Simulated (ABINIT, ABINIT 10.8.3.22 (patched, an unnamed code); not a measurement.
# AlAs (F-43m): changed settings of a GW run in ABINIT

What do changed inputs do to GW on AlAs (F-43m)?

Method: LDA and many-body steps on it, plane waves, in ABINIT 10.8.3.22 (patched build).

Most raw output is cut from this account.

### Step 1. Set-up

Symmetry: F-43m, No. 216, cubic system. The conventional cell has a = 5.661 Å, b = 5.661 Å, c = 5.661 Å, α = 90.00°, β = 90.00°, γ = 90.00°. Nearest to Al lie 4 As at 2.45 Å. Nearest to As lie 4 Al at 2.45 Å. Farther neighbours are not listed.

The cell and positions come from the Crystallography Open Database and are kept as given unless a step says otherwise.

### Step 2. Screening, 4×4×4 mesh, 39 bands, screening to 114.3 eV

This step: ABINIT 10.8.3.22 (patched build); RPA screening on LDA, plane waves, norm-conserving pseudopotentials.

The RPA dielectric matrix is built and inverted for each q.

run.abi reads:

```
acell 3*1.0 Angstrom
rprim 
  0.000000000000 2.830400000000 2.830400000000
  2.830400000000 0.000000000000 2.830400000000
  2.830400000000 2.830400000000 -0.000000000000
ntypat 2
znucl 13 33
natom 2
typat 1 2
xred 
  0.000000000000 0.000000000000 0.000000000000
  0.250000000000 0.250000000000 0.250000000000
pp_dirpath "pseudos"
pseudos "Al.upf, As.upf"
ecut 34
ngkpt 4 4 4
nshiftk 1
shiftk 0 0 0
kptopt 1
chksymbreak 0
istwfk *1
occopt 1
irdwfk 1
optdriver 3
nband 39
ecuteps 4.2
inclvkb 2
awtr 1
symchi 1
indata_prefix "in"
outdata_prefix "out"
tmpdata_prefix "tmp"
```

Launch:

```
$ abinit run.abi > log
```

Elapsed: 13 s, on 1 MPI rank of Arm Neoverse V2, shared host; peak memory 0.17 GiB.

Numbers from this step:

| Property | Result |
| --- | --- |
| ε∞ with local fields, on this mesh, along the program's q direction | 15.63 |
| the same without local fields | 17.54 |
| plasma frequency | 23.39 eV |
| plane waves in the screening matrix | 137 |

Local fields lower ε∞ by 11 %. On a Γ-centred mesh this coarse the value itself is usually too large, while a short band sum pulls it down.

### Step 3. Base

The self-energy is evaluated for the states that the input lists, and the levels follow from it, in one-shot runs by the linearised quasiparticle equation.

This step: G0W0 on LDA, plane waves, norm-conserving pseudopotentials.

Edit run.abi of step 2 so:

```diff
@@ -23,8 +23,17 @@
 irdwfk 1
-optdriver 3
+optdriver 4
 nband 39
+gwcalctyp 0
+ecutsigx 34
+symsigma 1
+nkptgw 2
+kptgw 
+  0.0000000000 0.0000000000 0.0000000000
+  0.5000000000 0.5000000000 0.0000000000
+bdgw 
+  7 13
+  8 11
 ecuteps 4.2
-inclvkb 2
-awtr 1
-symchi 1
+irdscr 1
+ppmodel 1
 indata_prefix "in"
```

Launch:

```
$ abinit run.abi > log
```

Wall time 5.7 s (1 MPI rank); peak memory 0.18 GiB.

This step gave:

```
G0W0 gap on the points computed              : 2.205 eV
starting gap on the mesh                     : 1.351 eV
k of the valence top                         : 0, 0, 0
k of the conduction bottom                   : 0.5, 0.5, 0
Z at the valence top                         : 0.785
Z at the conduction bottom                   : 0.801
least direct G0W0 gap on the computed points : 2.883 eV
```

The gap on the mesh goes from 1.35 eV to 2.20 eV, a correction of +0.85 eV.

### Step 4. Screening cutoff above the file's

Edit run.abi of step 3 so:

```diff
@@ -35,3 +35,3 @@
   8 11
-ecuteps 4.2
+ecuteps 16.8
 irdscr 1
```

Launch:

```
$ abinit run.abi > log
```

Run time: 5.7 s. Hardware: 1 MPI rank; peak memory 0.18 GiB.

The run ended normally, though the input holds a fault or crude settings.

The fault put into this input: screening cutoff above the file's. It printed a gap of 2.20 eV, the value of the sound run: the program fell back on what its files hold, so an unchanged gap is no proof of convergence.

### Step 5. The runs together

Times are wall times on 1 MPI rank of Arm Neoverse V2, shared host, good to a factor of about two. A run's time includes the screening step that it read.

```
 run   mesh  bands  screening cutoff (eV)  DFT gap (eV)  gap on the mesh (eV)  direct (eV)  ε∞ used  time
base  4×4×4     39                  114.3         1.351                 2.205        2.883    15.63  18 s
```

### Step 6. Summary of results

```json
{"base": "2.205 eV", "known limits": "not at the basis limit; exchange with frozen shells missing; no spin-orbit coupling; coarse k mesh"}
```

In words: Bands and cutoff are finite, so the gap is not at the basis limit. The miss can reach some tenths of an eV and take either sign; the mesh is an error of its own. In the G0W0 run levels were corrected at 2 k points alone, so a gap called «on the mesh» is the least over those, and an edge elsewhere would be missed. The 4×4×4 mesh is coarse for this cell, which bears on the long-range parts of exchange and screening. The norm-conserving file of at least one element keeps a d shell over frozen s and p shells of the same row. Exchange with those shells is missing from the self-energy, an error of 0.3 to 0.9 eV in cases checked, whose sign depends on which edge lies on those atoms. The many-body steps are scalar-relativistic: spin-orbit coupling is not in them.

[Paths, hosts, dates, memory and timing lines, banners, echoed tables and standing remarks are left out of the program output.]

[Logs are printed without paths, hosts, clocks, repeated set-up lines and the standing remarks that a program may print on its own settings, such as how far it seeks lower states.]

[Runs of the session that timed out or met a known fault of the program may be left out.]

[Hosts, paths, dates, database ids (printed as entryN), source tags and the programs' standing remarks are cut or masked in the printed files.]

[G0W0 gaps are taken among the corrected bands and points alone; a level outside them can change the order at an edge.]

[Where the unnamed code stands beside ABINIT at settings called matched, ABINIT's density can come from a denser mesh and the files from another edition; pairs whose starting gaps differed by over 0.03 eV were left out, so agreement reads better than it is.]
